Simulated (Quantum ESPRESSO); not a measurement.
# Collinear magnetic orders of TiSe2 with Quantum ESPRESSO

Does TiSe2 prefer parallel or opposed moments, or none?

Main program and level: Quantum ESPRESSO 7.5; PBEsol; plane waves with GBRV 1.5 PBEsol potentials, no spin-orbit coupling.

Most raw output is cut from this account.

### 1. Set-up

Symmetry: P-3m1, No. 164, trigonal system. Conventional cell: a = 3.536 Å, b = 3.536 Å, c = 6.004 Å, α = 90.00°, β = 90.00°, γ = 120.00°. Nearest to Ti lie 6 Se at 2.55 Å. Nearest to Se lie 3 Ti at 2.55 Å. Farther neighbours and most contacts between anions are not listed.

The cell comes from the Crystallography Open Database.

### 2. Run 1, typed as ferro +

The signs are those of the starting moments on the seeded atoms, the atoms that are given a moment.

Input file pw.in:

```
&CONTROL
  calculation = 'scf'
  prefix = 'pwscf'
  outdir = './tmp'
  pseudo_dir = './pseudo'
  disk_io = 'nowf'
/
&SYSTEM
  ibrav = 0
  nat = 3
  ntyp = 2
  ecutwfc = 40
  ecutrho = 280
  nbnd = 20
  occupations = 'smearing'
  smearing = 'fd'
  degauss = 0.00367493
  nspin = 2
  starting_magnetization(1) = 0.0833
  starting_magnetization(2) = 0
/
&ELECTRONS
  conv_thr = 6d-09
  electron_maxstep = 150
  mixing_beta = 0.3
/
ATOMIC_SPECIES
Ti     47.8670 ti_pbesol_v1.4.uspp.F.UPF
Se     78.9710 se_pbesol_v1.uspp.F.UPF
CELL_PARAMETERS angstrom
   3.5360000000    0.0000000000    0.0000000000
  -1.7680000000    3.0622658278    0.0000000000
   0.0000000000    0.0000000000    6.0040000000
ATOMIC_POSITIONS crystal
Ti      0.0000000000    0.0000000000    0.0000000000
Se      0.3333333333    0.6666666667    0.2552000000
Se      0.6666666667    0.3333333333    0.7448000000
K_POINTS automatic
6 6 6 0 0 0
```

Command:

```sh
$ OMP_NUM_THREADS=1 mpirun -n 4 pw.x -nk 4 -in pw.in > pw.out
```

Wall time 11 s (4 MPI ranks of AMD EPYC 9R14 (Zen 4), shared host); peak memory 0.44 GiB; 41 s of CPU time.

The spin moment in the atom's sphere vanishes on all atoms.

This step gave:

- smearing term TS: 0.009802 eV
- magnetization: 0 μB
- absolute magnetization: 0 μB
- final state: non-magnetic

Valence density in the ac plane at fractional y = 0.000, with atoms of Ti within 0.2 Å of it. It is the smooth field of the valence electrons, not physical close to the nuclei.

Ten steps, logarithmic in the rise over the least value, from '_' (0.0 e/Å³) to '@' (8.0 e/Å³), each cell a mean:
```
@@@@%%++--::::::::::--**@@@@
@@%%##==--::::::::::--++##%%
**++==------------------==**
----::::--------------::::--
::::::::--------------::::::
......::------==----::::....
......::::----------::::....
____....::::------::::....__
______....::::::::::....____
________..............______
____________......__________
____________......__________
__________..........________
______......::::::....______
____....::::::--::::......__
......::::----------::......
......::------==----::::....
....::::------==------::::..
::::::::--------------::::::
++====------------------==++
%%%%**==--::::::::::--==**%%
@@@@%%++--::::::::::--**%%@@
**@@@@++--::::::::::--**@@@@
```
Columns run along a (3.5 Å), rows up along c (6.0 Å). Atoms in or near the plane, at fractional coordinates: Ti at (0.00, 0.00).

### 3. Start 2: antiferro q=(0,1/2,1/2) +−

The cell is doubled to 6 atoms to hold this order. The wavevector q is in fractions of the reciprocal vectors of the crystal's primitive cell, as the cells of these inputs are built from it; moments change sign between cells as cos(2π q·R).

Input file pw.in:

```
&CONTROL
  calculation = 'scf'
  prefix = 'pwscf'
  outdir = './tmp'
  pseudo_dir = './pseudo'
  disk_io = 'nowf'
/
&SYSTEM
  ibrav = 0
  nat = 6
  ntyp = 3
  ecutwfc = 40
  ecutrho = 280
  nbnd = 34
  occupations = 'smearing'
  smearing = 'fd'
  degauss = 0.00367493
  nspin = 2
  starting_magnetization(1) = 0.0833
  starting_magnetization(2) = -0.0833
  starting_magnetization(3) = 0
/
&ELECTRONS
  conv_thr = 1.2d-08
  electron_maxstep = 150
  mixing_beta = 0.3
/
ATOMIC_SPECIES
Ti1    47.8670 ti_pbesol_v1.4.uspp.F.UPF
Ti2    47.8670 ti_pbesol_v1.4.uspp.F.UPF
Se     78.9710 se_pbesol_v1.uspp.F.UPF
CELL_PARAMETERS angstrom
   3.5360000000    0.0000000000    0.0000000000
  -3.5360000000    6.1245316556    0.0000000000
  -1.7680000000    3.0622658278    6.0040000000
ATOMIC_POSITIONS crystal
Ti1     0.0000000000    0.0000000000    0.0000000000
Ti2     0.0000000000    0.5000000000    0.0000000000
Se      0.3333333333    0.2057333334    0.2552000000
Se      0.3333333333    0.7057333334    0.2552000000
Se      0.6666666667    0.7942666666    0.7448000000
Se      0.6666666667    0.2942666666    0.7448000000
K_POINTS automatic
6 3 6 0 0 0
```

It took 40 s on 4 MPI ranks; peak memory 0.76 GiB; 2.7 min of CPU time.

Spin moment in the atom's sphere by atom:

| atom | spin moment in the atom's sphere (μB) |
| --- | --- |
| Ti1 | 0.0002 |
| Ti2 | -0.0002 |
| Se3 | 0.0001 |
| Se4 | -0.0001 |
| Se5 | 0.0001 |
| Se6 | -0.0001 |

This step gave:

```yaml
smearing_term_ts: 0.01960 eV
magnetization: 0 μB
absolute_magnetization: 0 μB
final_state: non-magnetic
```

Valence density in the bc plane at fractional x = 0.000, with atoms of Ti within 0.2 Å of it. It is the smooth field of the valence electrons, not physical close to the nuclei.

Ten steps, logarithmic in the rise over the least value, from '_' (0.0 e/Å³) to '@' (7.6 e/Å³), each cell a mean:
```
@@@@##--::::::--**@@@@@@##--::::::--**@@
%%%%**==::::::::--**%%%%**==::::::::--**
======--------------======--------------
::::::::::----------::::::::::----------
::......::----==----::......::----==----
::........::--------::........::--------
::....____....::--::::....____....::--::
....__________..::::....__________..::::
..______________......______________....
....______________......______________..
......____________........____________..
::::::....______....::::::....______....
::----::::....__..::::----::::....__..::
----==----::......::----==----::......::
::--====--::::....::::--====--::::....::
------------::------------------::------
++------------==**##++------------==**##
@@**--::::::--++%%@@@@**--::::::--++%%@@
%%@@++::::::::==%%@@%%@@++::::::::==%%@@
```
Columns run along b (7.1 Å), rows up along c (7.0 Å). Atoms in or near the plane, at fractional coordinates: Ti at (0.00, 0.00), Ti at (0.50, 0.00).

### 4. Run 3 (antiferro q=(0,0,1/2) +−)

This order needs a doubled cell of 6 atoms.

Input file pw.in:

```
&CONTROL
  calculation = 'scf'
  prefix = 'pwscf'
  outdir = './tmp'
  pseudo_dir = './pseudo'
  disk_io = 'nowf'
/
&SYSTEM
  ibrav = 0
  nat = 6
  ntyp = 3
  ecutwfc = 40
  ecutrho = 280
  nbnd = 34
  occupations = 'smearing'
  smearing = 'fd'
  degauss = 0.00367493
  nspin = 2
  starting_magnetization(1) = 0.0833
  starting_magnetization(2) = -0.0833
  starting_magnetization(3) = 0
/
&ELECTRONS
  conv_thr = 1.2d-08
  electron_maxstep = 150
  mixing_beta = 0.3
/
ATOMIC_SPECIES
Ti1    47.8670 ti_pbesol_v1.4.uspp.F.UPF
Ti2    47.8670 ti_pbesol_v1.4.uspp.F.UPF
Se     78.9710 se_pbesol_v1.uspp.F.UPF
CELL_PARAMETERS angstrom
   3.5360000000    0.0000000000    0.0000000000
  -1.7680000000    3.0622658278    0.0000000000
   0.0000000000    0.0000000000   12.0080000000
ATOMIC_POSITIONS crystal
Ti1     0.0000000000    0.0000000000    0.0000000000
Ti2     0.0000000000    0.0000000000    0.5000000000
Se      0.3333333333    0.6666666667    0.1276000000
Se      0.3333333333    0.6666666667    0.6276000000
Se      0.6666666667    0.3333333333    0.3724000000
Se      0.6666666667    0.3333333333    0.8724000000
K_POINTS automatic
6 6 3 0 0 0
```

It took 30 s on 4 MPI ranks; peak memory 0.54 GiB.

The spin moment in the atom's sphere vanishes on all atoms.

Numbers from this step:

```
smearing term TS       : 0.01960 eV
magnetization          : 0 μB
absolute magnetization : 0 μB
final state            : non-magnetic
```

### 5. Run 4, typed as no spin polarisation

Input file pw.in:

```
&CONTROL
  calculation = 'scf'
  prefix = 'pwscf'
  outdir = './tmp'
  pseudo_dir = './pseudo'
  disk_io = 'nowf'
/
&SYSTEM
  ibrav = 0
  nat = 3
  ntyp = 2
  ecutwfc = 40
  ecutrho = 280
  nbnd = 19
  occupations = 'smearing'
  smearing = 'fd'
  degauss = 0.00367493
/
&ELECTRONS
  conv_thr = 6d-09
  electron_maxstep = 150
  mixing_beta = 0.3
/
ATOMIC_SPECIES
Ti     47.8670 ti_pbesol_v1.4.uspp.F.UPF
Se     78.9710 se_pbesol_v1.uspp.F.UPF
CELL_PARAMETERS angstrom
   3.5360000000    0.0000000000    0.0000000000
  -1.7680000000    3.0622658278    0.0000000000
   0.0000000000    0.0000000000    6.0040000000
ATOMIC_POSITIONS crystal
Ti      0.0000000000    0.0000000000    0.0000000000
Se      0.3333333333    0.6666666667    0.2552000000
Se      0.6666666667    0.3333333333    0.7448000000
K_POINTS automatic
6 6 6 0 0 0
```

Run time: 5.7 s. Hardware: 4 MPI ranks; peak memory 0.39 GiB; 22 s of CPU time.

This step gave:

| Item | Value |
| --- | --- |
| smearing term TS | 0.009800 eV |
| final state | non-magnetic (no spin polarisation) |

### 6. Ranking

An order is kept where moments of 0.15 μB or more survive with the typed signs; meshes match where a doubled cell samples the same k points as the first cell.

Orders:

| start | final state | typed order kept | energy over the lowest (meV a seeded atom) | largest site moment (μB) | net moment (μB a cell of the first run) | mesh matched | CPU time (s) |
| --- | --- | --- | --- | --- | --- | --- | --- |
| ferro + | non-magnetic | no | 0.05049 | 0 | 0 | yes | 41.28 |
| antiferro q=(0,1/2,1/2) +- | non-magnetic | no | 0.04985 | 0 | 0 | yes | 159.3 |
| antiferro q=(0,0,1/2) +- | non-magnetic | no | 0.05091 | 0 | 0 | yes | 118.1 |
| no spin polarisation | non-magnetic | - | 0 | 0 | 0 | yes | 21.71 |

### 7. Outcome

| Quantity | Value |
| --- | --- |
| lowest state found | non-magnetic (from ferro +, antiferro q=(0,1/2,1/2) +-, antiferro q=(0,0,1/2) +- and no spin polarisation) |
| largest site moment | 0 μB |

The lowest state carries no moment, and no start kept one. This is the lowest of 4 collinear or spinless starts, no proof of the ground state.

[Logs and program files are shortened in this print: banners, set-up blocks, solver, clock and traceback lines can be left out without a mark of their own.]

[Logs are printed without paths, hosts, clocks, repeated set-up lines and the standing remarks that a program may print on its own settings, such as how far it seeks lower states.]

[Hosts, paths, dates, database ids (printed as entryN), source tags and the programs' standing remarks are cut or masked in the printed files.]

[Where a cell is said to come from a database of computed structures, the database is the Materials Project.]
